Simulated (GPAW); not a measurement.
An input for GPAW 26.7.0 (In2O3 (R-3c)):

```python
import json
import numpy as np
from gpaw.mpi import world
from gpaw.response.g0w0 import G0W0

gw = G0W0('full.gpw',
    filename='gw',
    kpts=[0],
    bands=(42, 46),
    ecut=65,
    nbands=150,
    integrate_gamma='WS',
    ppa=True,
    E0=5.0)
gw.calculate()
res = {mode: {k: v for k, v in r.items() if k != 'sigma_eskwn'}
       for mode, r in gw.all_results.items()}

if world.rank == 0:
    with open('result.json', 'w') as f:
        json.dump(res, f, default=lambda x: x.tolist())
```

```sh
mpirun -n 4 gpaw python run.py
```

The stored states that it reads are on a 2×2×2 mesh. Symmetry: R-3c, No. 167, trigonal system. Conventional cell: a = 5.487 Å, b = 5.487 Å, c = 14.510 Å, α = 90.00°, β = 90.00°, γ = 120.00°. In has 6 O at 2.12 to 2.26 Å nearest. O has 4 In at 2.12 to 2.26 Å nearest. Farther neighbours and most contacts between anions are not listed.

**Question.** Estimate wall time and host memory on 4 MPI ranks of Arm Neoverse V2, shared host.

It took 29 s; on shared hardware allow 14 s to 58 s. Peak host memory was 1.6 GiB.

The screening grows as filled bands × empty bands × pairs of k points, times the square of the screening basis for the matrix.

[Paths, hosts, dates, memory and timing lines, banners, echoed tables and standing remarks are left out of the program output.]

[Logs are printed without paths, hosts, clocks, repeated set-up lines and the standing remarks that a program may print on its own settings, such as how far it seeks lower states.]

[Runs of the session that timed out or met a known fault of the program may be left out.]

[Hosts, paths, dates, database ids (printed as entryN), source tags and the programs' standing remarks are cut or masked in the printed files.]
